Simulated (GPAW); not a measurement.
**Energy-loss spectra of TlCl at finite momentum**

What would EELS show for TlCl at finite q? The cell comes from an older database entry, whose edges can differ from later determinations, mostly by under a per cent.

Program: GPAW 26.7.0. Level of theory: DFT, LDA, plane-wave PAW (GPAW data sets), scalar-relativistic, RPA, finite momentum transfer. Results are calculated unless marked as measured.

Most raw output is cut from this account.

The database entry behind the starting cell differs from later determinations by our own check (0.1 to 0.3 % short, probably kX units), so it need not match the best structure at ambient conditions.

### 1. Set-up

Symmetry: Pm-3m, No. 221, cubic system. The conventional cell has a = 3.834 Å, b = 3.834 Å, c = 3.834 Å, α = 90.00°, β = 90.00°, γ = 90.00°. Nearest to Tl lie 8 Cl at 3.32 Å. Cl has 8 Tl at 3.32 Å nearest. Farther neighbours and most contacts between anions are not listed.

### 2. Ground state

First the ground state: is it a metal or has it a gap?

This step: DFT, LDA, plane-wave PAW (GPAW data sets), scalar-relativistic, ground state (GPAW 26.7.0).

gs.py reads:

```python
from ase import Atoms
from ase.dft.bandgap import bandgap
from gpaw import GPAW, PW, FermiDirac

atoms = Atoms(['Tl', 'Cl'],
              cell=[[3.834000000000, 0.000000000000, 0.000000000000],
                    [0.000000000000, 3.834000000000, 0.000000000000],
                    [0.000000000000, 0.000000000000, 3.834000000000]],
              scaled_positions=[[0.000000000000, 0.000000000000, 0.000000000000],
                                [0.500000000000, 0.500000000000, 0.500000000000]],
              pbc=[True, True, True])
atoms.calc = GPAW(mode=PW(400), xc='LDA', kpts={'size': (6, 6, 6), 'gamma': True},
                  occupations=FermiDirac(0.05), maxiter=150, txt='gs.txt')
print('energy (eV)', atoms.get_potential_energy())
print('Fermi level (eV)', atoms.calc.get_fermi_level())
print('valence electrons', atoms.calc.get_number_of_electrons())
print('gap (eV)', bandgap(atoms.calc, output=None)[0])
print('direct gap (eV)', bandgap(atoms.calc, direct=True, output=None)[0])
atoms.calc.write('gs.gpw')
```

Started as:

```bash
$ OMP_NUM_THREADS=1 python gs.py
```

Wall time 4.9 s (1 thread of Arm Neoverse V1, shared host); peak memory 0.13 GiB.

Numbers from this step:

- energy: -7.051 eV
- Fermi energy: 3.876 eV
- gap on the k-mesh: 1.822 eV
- direct gap on the mesh: 1.822 eV
- electrons: 20

There is a gap, 1.82 eV on this mesh (points off the mesh can give less).

### 3. Bands for the response

At the fixed density, many empty bands are solved on the mesh of the response, since the spectrum sums over them.

This step: DFT, LDA, plane-wave PAW (GPAW data sets), scalar-relativistic, bands at fixed density (GPAW 26.7.0).

nscf.py reads:

```python
from ase.dft.bandgap import bandgap
from gpaw import GPAW, FermiDirac

calc = GPAW('gs.gpw').fixed_density(kpts={'size': (10, 10, 10), 'gamma': True}, nbands=45, convergence={'bands': 39},
                                    occupations=FermiDirac(0.001), txt='nscf.txt')
print('gap (eV)', bandgap(calc, output=None)[0])
print('direct gap (eV)', bandgap(calc, direct=True, output=None)[0])
print('top band over the Fermi level (eV)', min(calc.get_eigenvalues(kpt=k)[38] for k in range(len(calc.get_ibz_k_points()))) - calc.get_fermi_level())
calc.write('full.gpw', mode='all')
```

Started as:

```bash
$ OMP_NUM_THREADS=1 python nscf.py
```

Run time: 65 s. Hardware: 1 thread; peak memory 0.19 GiB.

### 4. Loss at finite momentum

The inverse dielectric function at finite momentum is what electrons and inelastic X-rays measure.

This step: DFT, LDA, plane-wave PAW (GPAW data sets), scalar-relativistic, RPA, finite momentum transfer (GPAW 26.7.0).

eels.py reads:

```python
import numpy as np
from gpaw.response.df import DielectricFunction

df = DielectricFunction('full.gpw', frequencies={'type': 'nonlinear', 'domega0': 0.03, 'omega2': 8},
                        ecut=50,
                        eta=0.1,
                        nbands=39,
                        txt='df.txt')
for i, q_c in enumerate([[0.1000000000, 0.1000000000, 0.0000000000], [0.2000000000, 0.2000000000, 0.0000000000], [0.3000000000, 0.3000000000, 0.0000000000], [0.5000000000, 0.5000000000, 0.0000000000], [0.8000000000, 0.8000000000, 0.0000000000], [1.0000000000, 1.0000000000, 0.0000000000]]):
    df.get_eels_spectrum(xc='RPA', q_c=np.array(q_c), filename=f'eels_{i}.csv')
```

Started as:

```bash
$ OMP_NUM_THREADS=1 python eels.py
```

Wall time 69 s (1 thread); peak memory 0.27 GiB.

This step gave:

```
centre of weight of the strongest loss peak in the window : 17.67 eV
```

The loss function −Im 1/ε(q,E) has structure finer than the step of the table below, so its rows give means over 1 eV, whole bins alone (the curve runs from 0 to 29.7 eV). Peaks (eV: height): q = 0.23 Å⁻¹ 9.1: 0.829, 11.6: 0.822, 17.5: 1.69, 25.4: 0.880; q = 0.46 Å⁻¹ 15.5: 0.851, 17.5: 1.52, 19.1: 1.07, 25.6: 0.787; q = 0.70 Å⁻¹ 9.8: 0.623, 17.5: 1.23, 19.9: 1.03, 25.6: 0.798; q = 1.16 Å⁻¹ 9.0: 0.329, 19.8: 0.944, 25.8: 0.829; q = 1.85 Å⁻¹ 8.5: 0.136, 29.3: 0.565.

The momentum lies along (0.71, 0.71, 0.00); shown as far as the bands summed reach, 30 eV. Loss function −Im 1/ε(q,E) against energy loss; means over each step:

| energy loss (eV) | q = 0.23 Å⁻¹ | q = 0.46 Å⁻¹ | q = 0.70 Å⁻¹ | q = 1.16 Å⁻¹ | q = 1.85 Å⁻¹ |
| --- | --- | --- | --- | --- | --- |
| 1 | 0.00134 | 0.00103 | 8.2e-4 | 5.1e-4 | 3.0e-4 |
| 2 | 0.00641 | 0.00265 | 0.00195 | 0.00132 | 7.5e-4 |
| 3 | 0.0283 | 0.0122 | 0.00616 | 0.00393 | 0.00367 |
| 4 | 0.0566 | 0.0458 | 0.0300 | 0.0146 | 0.0152 |
| 5 | 0.0914 | 0.0967 | 0.0862 | 0.0456 | 0.0351 |
| 6 | 0.182 | 0.149 | 0.125 | 0.0843 | 0.0471 |
| 7 | 0.282 | 0.224 | 0.162 | 0.0926 | 0.0659 |
| 8 | 0.374 | 0.322 | 0.253 | 0.118 | 0.0977 |
| 9 | 0.695 | 0.631 | 0.463 | 0.260 | 0.104 |
| 10 | 0.495 | 0.504 | 0.509 | 0.247 | 0.0695 |
| 11 | 0.674 | 0.516 | 0.357 | 0.272 | 0.0823 |
| 12 | 0.641 | 0.475 | 0.342 | 0.196 | 0.120 |
| 13 | 0.542 | 0.454 | 0.368 | 0.216 | 0.111 |
| 14 | 0.675 | 0.601 | 0.491 | 0.315 | 0.168 |
| 15 | 0.759 | 0.751 | 0.629 | 0.313 | 0.160 |
| 16 | 0.748 | 0.710 | 0.647 | 0.375 | 0.167 |
| 17 | 1.08 | 1.01 | 0.872 | 0.472 | 0.215 |
| 18 | 1.20 | 1.16 | 1.01 | 0.589 | 0.222 |
| 19 | 0.886 | 0.929 | 0.913 | 0.703 | 0.230 |
| 20 | 0.745 | 0.852 | 0.993 | 0.852 | 0.268 |
| 21 | 0.725 | 0.795 | 0.839 | 0.798 | 0.308 |
| 22 | 0.657 | 0.651 | 0.699 | 0.628 | 0.315 |
| 23 | 0.512 | 0.551 | 0.589 | 0.626 | 0.396 |
| 24 | 0.538 | 0.560 | 0.572 | 0.640 | 0.379 |
| 25 | 0.738 | 0.666 | 0.639 | 0.710 | 0.421 |
| 26 | 0.756 | 0.711 | 0.719 | 0.760 | 0.461 |
| 27 | 0.604 | 0.609 | 0.591 | 0.611 | 0.501 |
| 28 | 0.513 | 0.545 | 0.575 | 0.592 | 0.525 |
| 29 | 0.448 | 0.466 | 0.501 | 0.554 | 0.555 |

### 5. Summary of results

```yaml
centre_of_weight_of_the_strongest_loss_peak_in_the_window: 17.7 eV
```

At q = 0.23 Å⁻¹ the loss function has distinct maxima near 15.6 eV, 17.5 eV, 19.1 eV and 25.5 eV. Heights and fine structure depend on the k-mesh and the broadening typed. Spin-orbit coupling is left out although heavy atoms are present. The window ends at 30 eV, and stronger loss can lie above it. Excitons are missing, and the LDA gap sets the onset of loss too low as a rule.

[Machine, clock and banner lines and Python warnings are left out of the logs.]

[Logs are printed without paths, hosts, clocks, repeated set-up lines and the standing remarks that a program may print on its own settings, such as how far it seeks lower states.]

[Hosts, paths, dates, database ids (printed as entryN), source tags and the programs' standing remarks are cut or masked in the printed files.]
